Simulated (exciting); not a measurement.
# MgBr2: the Mg K edge from the Bethe–Salpeter equation, part 2 of 2

Aim: the Mg K absorption edge of MgBr2 with the electron–hole interaction treated explicitly, and what each term of the kernel does.

exciting sodium; X-ray absorption, core-level Bethe-Salpeter equation, exchange and statically screened direct term, Tamm-Dancoff, all-electron LAPW+lo LDA.

So far. Step 5 (Independent particles): Maxima (height): 5.1 eV (0.46), 8.0 eV (0.14), 9.3 eV (0.17), 10.5 eV (0.18) and 13.5 eV (0.18); 1 lower ones aren't listed. Against the singlet run the r.m.s. difference is 95 %. Moving the earlier curve by +4.3 eV leaves 47 %. The highest maximum lies at 5.1 eV (0.46), against 0.4 eV (1.00). Step 6 (Exchange alone): Maxima (height): 5.1 eV (0.46), 8.0 eV (0.14), 9.3 eV (0.17), 10.5 eV (0.18) and 13.5 eV (0.18); 1 lower ones aren't listed.

The database entry behind the starting cell has ideal inner coordinates that were not refined, so it need not match the best structure at ambient conditions.

### Step 7. Another input (continued)

The input has a fault: far too few empty states in the screening. The spectrum differs from the singlet run by 37 % r.m.s. Moving the earlier curve by -0.3 eV leaves 13 %. The highest maximum lies at 0.1 eV (1.19), against 0.4 eV (1.00). The first bright state moves from 0.20 to 0.04 eV. Too few states underscreen, so the attraction is too strong.

| E (eV) | first run | this run |
| --- | --- | --- |
| -3.0 | 0.02 | 0.03 |
| -2.0 | 0.04 | 0.06 |
| -1.0 | 0.11 | 0.19 |
| 0.0 | 0.63 | 1.15 |
| 1.0 | 0.56 | 0.40 |
| 2.0 | 0.31 | 0.26 |
| 3.0 | 0.25 | 0.20 |
| 4.0 | 0.13 | 0.11 |
| 5.0 | 0.08 | 0.07 |
| 6.0 | 0.09 | 0.08 |
| 7.0 | 0.12 | 0.11 |
| 8.0 | 0.13 | 0.12 |
| 9.0 | 0.13 | 0.12 |
| 10.0 | 0.11 | 0.10 |
| 11.0 | 0.09 | 0.08 |
| 12.0 | 0.12 | 0.12 |
| 13.0 | 0.11 | 0.10 |
| 14.0 | 0.10 | 0.09 |
| 15.0 | 0.09 | 0.08 |
| 16.0 | 0.08 | 0.07 |
| 17.0 | 0.08 | 0.08 |
| 18.0 | 0.09 | 0.08 |

### Step 8. Coarser mesh

Changed against the first singlet run: k mesh from 5×5×2 to 3×3×1.

The input, input.xml:

```
<input>
  <title>MgBr2</title>
  <structure speciespath="." autormt="false" epslat="1.0e-5">
    <crystal>
      <basevect>7.1998565335 0.0000000000 0.0000000000</basevect>
      <basevect>-3.5999282668 6.2352586616 0.0000000000</basevect>
      <basevect>0.0000000000 0.0000000000 11.8296855380</basevect>
    </crystal>
    <species speciesfile="Br.xml" rmt="2.300">
      <atom coord="0.6666666667 0.3333333333 0.7500000000"/>
      <atom coord="0.3333333333 0.6666666667 0.2500000000"/>
    </species>
    <species speciesfile="Mg.xml" rmt="2.300">
      <atom coord="0.0000000000 0.0000000000 0.0000000000"/>
    </species>
  </structure>
  <groundstate do="skip" xctype="LDA_PW" ngridk="5 5 2" rgkmax="7" gmaxvr="14" nempty="8" swidth="0.001" maxscl="100" epsengy="1e-5"/>
  <xs xstype="BSE" ngridk="3 3 1" ngridq="3 3 1" vkloff="0.097 0.273 0.493" rgkmax="7" nempty="32" gqmax="3" lmaxapwwf="5" lmaxemat="2" broad="0.01654" tevout="true">
    <energywindow intv="45.559 47.176" points="440"/>
    <screening screentype="full" nempty="55"/>
    <BSE xas="true" xasspecies="2" xasatom="1" xasedge="K" bsetype="singlet" nstlxas="1 28"/>
    <qpointset>
      <qpoint>0 0 0</qpoint>
    </qpointset>
    <plan>
      <doonly task="xsgeneigvec"/>
      <doonly task="writepmatxs"/>
      <doonly task="scrgeneigvec"/>
      <doonly task="scrwritepmat"/>
      <doonly task="screen"/>
      <doonly task="scrcoulint"/>
      <doonly task="exccoulint"/>
    </plan>
  </xs>
</input>
```

The input, input.xml for the last start (plan only):

```
  <plan>
    <doonly task="bse"/>
  </plan>
```

On the command line:

```bash
> OMP_NUM_THREADS=1 mpirun -n 4 exciting
> OMP_NUM_THREADS=4 exciting
```

Numbers of over 12 decimals in the logs are rounded to 6 here.

Output:

```text
| EXCITING SODIUM started for task xsgeneigvec ( 301)                          =
One-shot GS runs for BSE calculations
One-shot GS runs for k+qmt/2 grids
Info(xsgeneigvec): Generating eigenvectors for Q-point      1
Info(xsgeneigvec): Generation of eigenvectors finished
| EXCITING SODIUM started for task writepmatxs ( 320)                          =
Info(writepmatxs): Momentum matrix elements finished
| EXCITING SODIUM started for task scrgeneigvec ( 401)                         =
One-shot GS runs for BSE calculations
One-shot GS runs for k+qmt/2 grids
[...]
Info(setup_bse_block): Setting up RR part of hamiltonian
Info(setup_bse_block): Singlet spin state
Info(bse): Diagonalizing RR Hamiltonian (TDA)
Info(bse): Invoking Lapack routine ZHEEVR
       504 eigen solutions found in the interval:
         i1=       1 i2=     504
Info(bse): Writing excition energies and oscillator strengths to text file.
Info(makespectrum_dist): Making spectrum using formula for coupling with time reversed AR basis.
Info(makespectrum_dist): Using formalism for vanishing momentum transfer.
Info(writederived): Writing quantities derived from the macroscopic dielectric function.
Info(bselauncher): Spectrum finished for iqmt=  1
Info(bselauncher): All done for BSE type singlet
```

Run time: 1.8 min. Hardware: 4 MPI ranks of Arm Neoverse V2, shared host.

Wall time by task: xsgeneigvec 2.4 s, writepmatxs 2.5 s, scrgeneigvec 1.6 s, scrwritepmat 1.9 s, screen 7.3 s, scrcoulint 7.5 s, exccoulint 82 s, bse 0.6 s.

These settings are cheaper. Against the singlet run the r.m.s. difference is 11 %. The first bright state moves from 0.20 to 0.15 eV. The lowest bare transition of this run lies at 1.10 eV, against 0.82. A coarse mesh samples few band energies, and it inflates the long-range part of the attraction.

```csv
E (eV),first run,this run
-3.0,0.02,0.02
-2.0,0.04,0.04
-1.0,0.11,0.11
0.0,0.63,0.59
1.0,0.56,0.49
2.0,0.31,0.31
3.0,0.25,0.29
4.0,0.13,0.14
5.0,0.08,0.09
6.0,0.09,0.09
7.0,0.12,0.10
8.0,0.13,0.17
9.0,0.13,0.08
10.0,0.11,0.08
11.0,0.09,0.12
12.0,0.12,0.14
13.0,0.11,0.11
14.0,0.10,0.08
15.0,0.09,0.09
16.0,0.08,0.09
17.0,0.08,0.07
18.0,0.09,0.08
```

### Step 9. From independent particles to the full kernel

| level | curve passes 0.15 (eV) | highest maximum (eV) | its height |
| --- | --- | --- | --- |
| IP | 2.6 | 5.1 | 0.46 |
| RPA | 2.6 | 5.1 | 0.46 |
| singlet | -0.7 | 0.4 | 1.00 |

| E (eV) | IP | RPA | singlet |
| --- | --- | --- | --- |
| -3.0 | 0.01 | 0.01 | 0.02 |
| -2.0 | 0.01 | 0.01 | 0.04 |
| -1.0 | 0.01 | 0.01 | 0.11 |
| 0.0 | 0.02 | 0.02 | 0.63 |
| 1.0 | 0.03 | 0.03 | 0.56 |
| 2.0 | 0.09 | 0.09 | 0.31 |
| 3.0 | 0.19 | 0.19 | 0.25 |
| 4.0 | 0.29 | 0.29 | 0.13 |
| 5.0 | 0.46 | 0.45 | 0.08 |
| 6.0 | 0.23 | 0.24 | 0.09 |
| 7.0 | 0.15 | 0.15 | 0.12 |
| 8.0 | 0.14 | 0.14 | 0.13 |
| 9.0 | 0.15 | 0.15 | 0.13 |
| 10.0 | 0.16 | 0.16 | 0.11 |
| 11.0 | 0.17 | 0.17 | 0.09 |
| 12.0 | 0.12 | 0.12 | 0.12 |
| 13.0 | 0.16 | 0.16 | 0.11 |
| 14.0 | 0.17 | 0.17 | 0.10 |
| 15.0 | 0.16 | 0.16 | 0.09 |
| 16.0 | 0.14 | 0.14 | 0.08 |
| 17.0 | 0.12 | 0.12 | 0.08 |
| 18.0 | 0.13 | 0.13 | 0.09 |

### Step 10. Results

| Property | Result |
| --- | --- |
| absorber and edge | Mg K, atom 3 |
| surroundings | 6 Br at 2.70 Å (octahedral, site symmetry -3m) |
| first bright state | 0.20 eV from the Kohn–Sham onset, on this mesh |
| highest maximum | 0.4 eV |
| cost of the BSE run | 9.8 min on 4 MPI ranks of Arm Neoverse V2, shared host; the last task ran on as many threads |

What this shows: Is a core exciton bound? Undecided on this mesh: the first bright state (over 5 % of the brightest) lies at 0.20 eV from the Kohn–Sham onset and at -0.62 eV from the lowest bare transition of its own mesh; weaker or dark states reach down to -2.48 eV. Exchange alone changes the independent-particle spectrum by 0.5 % r.m.s. Binding energies aren't converged on 50 k points, and fine structure above the first lines is partly noise of the mesh. Exchange and the short-range direct term aren't converged in the kernel cutoff. The zero comes from the unshifted 5×5×2 ground-state mesh; it is exact only where the band minimum lies on that mesh. The Kohn–Sham onset, 1252 eV, is no photon energy (tabulated edge of the element: 1303 eV): the scale needs a rigid shift. Bands and screening come from semilocal DFT, whose small gap overscreens. Vibrations and energy-dependent lifetimes are left out. The structure is a published determination, not relaxed.

[Banner, clock and machine lines of the logs are left out without a mark of their own.]

[Logs are printed without paths, hosts, clocks, repeated set-up lines and the standing remarks that a program may print on its own settings, such as how far it seeks lower states.]

[Hosts, paths, dates, database ids (printed as entryN), source tags and the programs' standing remarks are cut or masked in the printed files.]
